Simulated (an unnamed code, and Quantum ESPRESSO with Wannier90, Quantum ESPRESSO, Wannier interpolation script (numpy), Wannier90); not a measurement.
**SnS: Hall conductivities by two programs**

The same cell of SnS goes through two programs. Which numbers are robust?

Calculated with the unnamed code, and Quantum ESPRESSO with Wannier90; PBE, plane waves, spinors with spin–orbit coupling; Wannier interpolation.

Most raw output is cut from this account.

## 1. Set-up

The structure is cubic, space group Fm-3m (No. 225). Conventional cell: a = 5.800 Å, b = 5.800 Å, c = 5.800 Å, α = 90.00°, β = 90.00°, γ = 90.00°. Sn has 6 S at 2.90 Å nearest. Nearest to S lie 6 Sn at 2.90 Å. Farther neighbours and most contacts between anions are not listed.

The cell is taken from the Crystallography Open Database. 

## 2. Self-consistent run, the unnamed code

Without spin–orbit coupling the spin Hall conductivity of a non-magnetic crystal vanishes, so the run uses two-component states. It also sets the energy scale for the windows of the Wannier step. A path through the zone is solved too, as a test for the model.

File input.yaml:

```yaml
crystal:
  lattice:
    - [0.0, 2.9, 2.9]
    - [2.9, 0.0, 2.9]
    - [2.9, 2.9, 0.0]
  atoms:
    - { symbol: Sn, position: [0.5, 0.5, 0.5] }
    - { symbol: S, position: [0.0, 0.0, 0.0] }
kpoints:
  mp_grid: { grid: [6, 6, 6] }
  band_path:
    path:
      - [0.0, 0.0, 0.0]
      - [0.5, 0.0, 0.5]
      - [0.625, 0.25, 0.625]
      - [0.375, 0.375, 0.75]
      - [0.0, 0.0, 0.0]
      - [0.5, 0.5, 0.5]
    npoints: 15
scf:
  occupations: { method: fermi_dirac, width: 0.05 }
  n_extra_bands: 8
  max_iter: 120
hamiltonian:
  xc: pbe
magnetization:
  noncollinear: true
  spin_orbit: true
output:
  write_bands: true
  eigenvalues: true
checkpoint:
  write: ck
```

The run is started by

```
dft run input.yaml --threads 2 --pin off --max-ram 6144MiB --backend cpu --events-out ev --progress --plain --runs-dir out
```

Wall time 5.8 s (2 threads of Arm Neoverse V2, shared host); peak memory 0.39 GiB; 11 s of CPU time.

This step gave:

- Fermi energy: 8.964 eV
- gap, the smaller of mesh and path: 0.672 eV

The run, held to time reversal, converged; its Fermi energy lies at 8.96 eV on this program's zero.

## 3. Overlaps and projections

The dense sums are done on a tight-binding model made from this coarse mesh. The frozen window covers the Fermi energy, where the model has to be best; the outer window reaches high to give the trial orbitals states to project on.

Trial orbitals: Sn 5s, Sn 5p, S 3s and S 3p (16 spinor functions). The windows are counted from the Fermi energy of the run before: outer to 10.3 eV above it, frozen to 1.0 eV.

input.yaml, the sections that differ from step 2:

```yaml
kpoints:
  mp_grid: { grid: [6, 6, 6] }
checkpoint:
  read: ck
output:
  wannier:
    kmesh: [4, 4, 4]
    projections:
      - { species: Sn, l: s, shell: 5 }
      - { species: Sn, l: p, shell: 5 }
      - { species: S, l: s, shell: 3 }
      - { species: S, l: p, shell: 3 }
    seedname: w
    disentanglement: { window: [-5.52, 19.26], frozen_window: [-5.52, 9.95] }
# crystal, scf, hamiltonian, magnetization: as in step 2
```

Run time: 5.3 s. Hardware: 2 threads; peak memory 0.4 GiB.

The run warns that some states missed the solver's threshold; the test on the path below shows whether that reached the model.

The run wrote the overlaps, projections and energies for the next step.

## 4. Berry-phase sums

The spin Berry curvature peaks sharply where spin–orbit coupling splits states near the Fermi energy, so the sum is repeated on finer meshes, and a temperature smooths the occupation step.

A script picks the subspace from the projections, lowers the spread by a short descent, and takes spin and orbital operators from the orthonormalised projections. Pairs of states closer than 0.02 eV are damped in the spin and orbital sums (the key broadening serves the optics alone). Meshes are rounded to multiples of the Wannier mesh, and the results are averaged over the point group, which imposes its zeros and equalities. The tops of the windows are set anew from the energies on the Wannier mesh. 

File berry.in:

```
seed = w
model = projections
fermi_energy = 8.96542
temperature = 300
threads = 2
meshes = 28 28 28  64 64 64  92 92 92
reduce_mesh = true
outer_window = -5.52 19.06
frozen_window = -5.52 10.20
subspace_iterations = 15
spread_steps = 150
start = atomic
broadening = 0.05
bands_file = bands.tsv
path = 0 0 0  0.5 0 0.5  0.625 0.25 0.625  0.375 0.375 0.75  0 0 0  0.5 0.5 0.5
check_window = 1.57
```

The run is started by

```
python berry.py berry.in
```

The job ended after 17 s (2 threads; peak memory 0.12 GiB).

The model follows the run's bands within 1.57 eV of the Fermi energy to 25 meV r.m.s. and 79 meV at worst, inside the 50 and 400 meV that were set as limits.

On the meshes from coarse to fine the spin Hall component z:xy at 300 K reads 237, 235 and 235 (hbar/e) S/cm. The last step changes it by under 1 %, so at the Fermi energy the sum has settled for this model.

T = 300 K, mesh [92, 92, 92]; the frozen window ends at +1.2 eV, and values beyond are untested. Table of spin Hall conductivity, z:xy = x:yz = y:zx by shift of the Fermi energy, zero at the neutral filling:

shift of the Fermi energy (eV), spin Hall conductivity, z:xy = x:yz = y:zx ((hbar/e) S/cm) and a bar from the least value:
```
    -1.50         70 
    -1.35         77 #
    -1.20         83 #
    -1.05         88 #
    -0.95         91 ##
    -0.80         96 ##
    -0.65         98 ##
    -0.50         98 ##
    -0.35        136 #####
    -0.20        302 ###################
    -0.05        299 ###################
     0.00        235 ##############
     0.05        179 #########
     0.20        118 ####
     0.35        110 ###
     0.50        122 ####
     0.65        151 #######
     0.80        179 #########
     0.95        208 ###########
     1.05        241 ##############
     1.20        336 ######################
     1.35        416 #############################
     1.50        432 ##############################
```

## 5. The state with spin–orbit coupling, Quantum ESPRESSO

The second program starts from the same cell.

File scf.in:

```
&control
  calculation = 'scf', prefix = 'w', outdir = './tmp', pseudo_dir = './pseudo'
/
&system
  ibrav = 0, nat = 2, ntyp = 2
  ecutwfc = 61
  occupations = 'smearing', smearing = 'fd', degauss = 0.003675
  nbnd = 29
  noncolin = .true., lspinorb = .true.
/
&electrons
  conv_thr = 1e-09, mixing_beta = 0.4, mixing_mode = 'plain', electron_maxstep = 100
/
CELL_PARAMETERS angstrom
 0.00000000 2.90000000 2.90000000
 2.90000000 0.00000000 2.90000000
 2.90000000 2.90000000 0.00000000
ATOMIC_SPECIES
 Sn 1.0 Sn.upf
 S 1.0 S.upf
ATOMIC_POSITIONS crystal
 Sn 0.50000000 0.50000000 0.50000000
 S 0.00000000 0.00000000 0.00000000
K_POINTS automatic
 6 6 6 0 0 0
```

The run is started by

```
OMP_NUM_THREADS=1 mpirun -n 2 pw.x -nk 2 -in scf.in > scf.out
```

Numbers from this step:

| Quantity | Value |
| --- | --- |
| Fermi energy | 9.140 eV |

The run, held to time reversal, converged; its Fermi energy lies at 9.14 eV on this program's zero.

## 6. States on the Wannier mesh

This interface needs every point of a uniform mesh, without symmetry, and many empty states for the outer window.

File nscf.in:

```
&control
  calculation = 'nscf', prefix = 'w', outdir = './tmp', pseudo_dir = './pseudo', verbosity = 'low'
/
&system
  ibrav = 0, nat = 2, ntyp = 2
  ecutwfc = 61
  occupations = 'smearing', smearing = 'fd', degauss = 0.003675
  nbnd = 36
  noncolin = .true., lspinorb = .true.
  nosym = .true., noinv = .true.
/
&electrons
  conv_thr = 1e-09, mixing_beta = 0.4, mixing_mode = 'plain', electron_maxstep = 100, diago_full_acc = .true.
/
CELL_PARAMETERS angstrom
 0.00000000 2.90000000 2.90000000
 2.90000000 0.00000000 2.90000000
 2.90000000 2.90000000 0.00000000
ATOMIC_SPECIES
 Sn 1.0 Sn.upf
 S 1.0 S.upf
ATOMIC_POSITIONS crystal
 Sn 0.50000000 0.50000000 0.50000000
 S 0.00000000 0.00000000 0.00000000
K_POINTS crystal
64
 0.0000000000 0.0000000000 0.0000000000 0.01562500
 0.0000000000 0.0000000000 0.2500000000 0.01562500
 0.0000000000 0.0000000000 0.5000000000 0.01562500
 ... (the rest of the uniform mesh)
```

The run is started by

```
OMP_NUM_THREADS=1 mpirun -n 2 pw.x -nk 2 -in nscf.in > nscf.out
```

## 7. The interface to Wannier90

Overlaps between neighbouring points give spreads and the position operator; the spin matrices serve the spin current.

File pw2wan.in:

```
&inputpp
  outdir = './tmp', prefix = 'w', seedname = 'w'
  write_mmn = .true., write_amn = .true., write_spn = .true., spn_formatted = .true.
/
```

The run is started by

```
OMP_NUM_THREADS=1 mpirun -n 2 pw2wannier90.x -in pw2wan.in > pw2wannier90.out
```

## 8. Wannier90

The subspace is chosen for smoothness across the zone with the frozen states kept; with no localisation steps the functions are the projections of the trial orbitals on that subspace.

File w.win:

```
num_wann = 16
num_bands = 26
exclude_bands = 1-10
dis_win_max = 16.91
dis_froz_max = 10.38
dis_num_iter = 100
dis_conv_tol = 1e-7
dis_mix_ratio = 0.8
num_iter = 0
conv_tol = 1e-6
conv_window = 4
num_print_cycles = 50
guiding_centres = true
spinors = true
spn_formatted = true
write_u_matrices = true
begin projections
f=0.500000,0.500000,0.500000:s;p
f=0.000000,0.000000,0.000000:s;p
end projections
begin unit_cell_cart
ang
 0.00000000 2.90000000 2.90000000
 2.90000000 0.00000000 2.90000000
 2.90000000 2.90000000 0.00000000
end unit_cell_cart
begin atoms_frac
Sn 0.50000000 0.50000000 0.50000000
S 0.00000000 0.00000000 0.00000000
end atoms_frac
mp_grid = 4 4 4
begin kpoints
 0.0000000000 0.0000000000 0.0000000000
 0.0000000000 0.0000000000 0.2500000000
 0.0000000000 0.0000000000 0.5000000000
 ... (the rest of the uniform mesh)
end kpoints
```

The run is started by

```
OMP_NUM_THREADS=1 mpirun -n 2 wannier90.x w > wannier90.out
```

This step gave:

```yaml
gauge_invariant_spread: 21.11 Å²
diagonal_spread: 3.48e-4 Å²
off_diagonal_spread: 10.33 Å²
total_spread: 31.45 Å²
```

Interpolated by postw90 (geninterp) along a path through the zone, the model misses the run's bands near the Fermi energy by 39 meV r.m.s. (106 meV at most).

## 9. Sums over the zone

The same sums are made on Wannier90's model.

A script takes Wannier90's subspace and gauge as they are, with no iterations of its own, and reads the exact spin matrices. Pairs of states closer than 0.02 eV are damped in the spin and orbital sums (the key broadening serves the optics alone). Meshes are rounded to multiples of the Wannier mesh, and the results are averaged over the point group, which imposes its zeros and equalities. 

File berry.in:

```
seed = w
model = wannier90
reduce_mesh = true
fermi_energy = 9.14112
temperature = 300
threads = 2
meshes = 28 28 28  64 64 64  92 92 92
outer_window = -5.39 16.91
frozen_window = -5.39 10.38
broadening = 0.2
```

The run is started by

```
python berry.py berry.in
```

It took 16 s on 2 threads; peak memory 0.12 GiB; 31 s of CPU time.

The model follows the run's bands within 1.57 eV of the Fermi energy to 39 meV r.m.s. and 106 meV at worst, inside the 50 and 400 meV that were set as limits.

On the meshes from coarse to fine the spin Hall component z:xy at 300 K reads 218, 216 and 216 (hbar/e) S/cm. The last step changes it by under 1 %, so at the Fermi energy the sum has settled for this model.

## 10. The two chains compared

Potentials: PAW in the unnamed code, norm-conserving in Quantum ESPRESSO. Cutoffs 420 and 829.9 eV, self-consistent meshes 6×6×6 and 6×6×6, smearing 0.05 and 0.05 eV.

```
                                              quantity  unnamed  Quantum ESPRESSO
                spin Hall conductivity ((hbar/e) S/cm)      235               216
miss along the path near the Fermi energy, r.m.s. (eV)  0.02452             0.039
```

The runs together, line z:xy. The spin Hall conductivity, z:xy by shift of the Fermi energy, zero at the neutral filling; values in (hbar/e) S/cm:

```
shift of the Fermi energy (eV)  unnamed  Quantum ESPRESSO
                         -1.50    70.5                67
                         -1.40    74.5              70.9
                         -1.35    77.2              73.4
                         -1.25    81.5              77.3
                         -1.20    83.3              79.1
                         -1.10    86.6              82.5
                         -1.00    89.9              85.9
                         -0.95    91.4              87.7
                         -0.85    94.5              91.1
                         -0.75    96.9              94.1
                         -0.70    97.7              95.2
                         -0.60    97.7              96.2
                         -0.55    97.1              96.2
                         -0.45     104               105
                         -0.35     136               145
                         -0.30     174               189
                         -0.20     302               316
                         -0.10     329               326
                         -0.05     299               283
                          0.00     235               216
                          0.05     179               166
                          0.10     146               137
                          0.20     118               112
                          0.30     110               104
                          0.35     110               104
                          0.45     116               110
                          0.55     131               124
                          0.60     141               132
                          0.70     160               150
                          0.75     170               158
                          0.85     189               174
                          0.95     208               189
                          1.00     221               201
                          1.10     269               250
                          1.20     336               321
                          1.25     368               353
                          1.35     416               398
                          1.40     430               407
                          1.50     432               398
```

## 11. Size in conductance quanta

The volume an atom is 24.39 Å³, and its cube root, d = 2.90 Å, serves as a length scale. One conductance quantum over that length gives (e²/h)/d = 3.874×10⁻⁵ S / 2.90×10⁻⁸ cm = 1336 S/cm. The computed 216 (ħ/e) × S/cm is 0.16 of that.

## 12. Outcome

| Quantity | Value |
| --- | --- |
| spin Hall conductivity, the unnamed code | 235 (hbar/e) S/cm |
| spin Hall conductivity, Quantum ESPRESSO | 216 (hbar/e) S/cm |

**Reading.** The spin Hall conductivities, 235 and 216, differ by 8.1 % of the larger. Both models are summed by one script on like meshes, so this tests the states and the Wannier functions, not the sum. The spin operators differ too: projected for the unnamed code, exact for Quantum ESPRESSO. postw90, at 0 K, on coarse meshes and at the typed Fermi energy, gives a spin Hall component z:xy of 206 on 28×28×28; sums at 0 K on such meshes scatter, so these are rough checks. Only the intrinsic part is computed; wherever there are carriers, scattering adds side-jump and skew parts of either sign.

[Logs and program files are shortened in this print: banners, set-up blocks, solver, clock and traceback lines can be left out without a mark of their own.]

[Logs are printed without paths, hosts, clocks, repeated set-up lines and the standing remarks that a program may print on its own settings, such as how far it seeks lower states.]

[Hosts, paths, dates, database ids (printed as entryN), source tags and the programs' standing remarks are cut or masked in the printed files.]

[Where a cell is said to come from a database of computed structures, the database is the Materials Project.]

[Lattice constants of own cells that a recipe calls measured were typed without a cited source.]

[This study's Quantum ESPRESSO runs used version 7.5.]
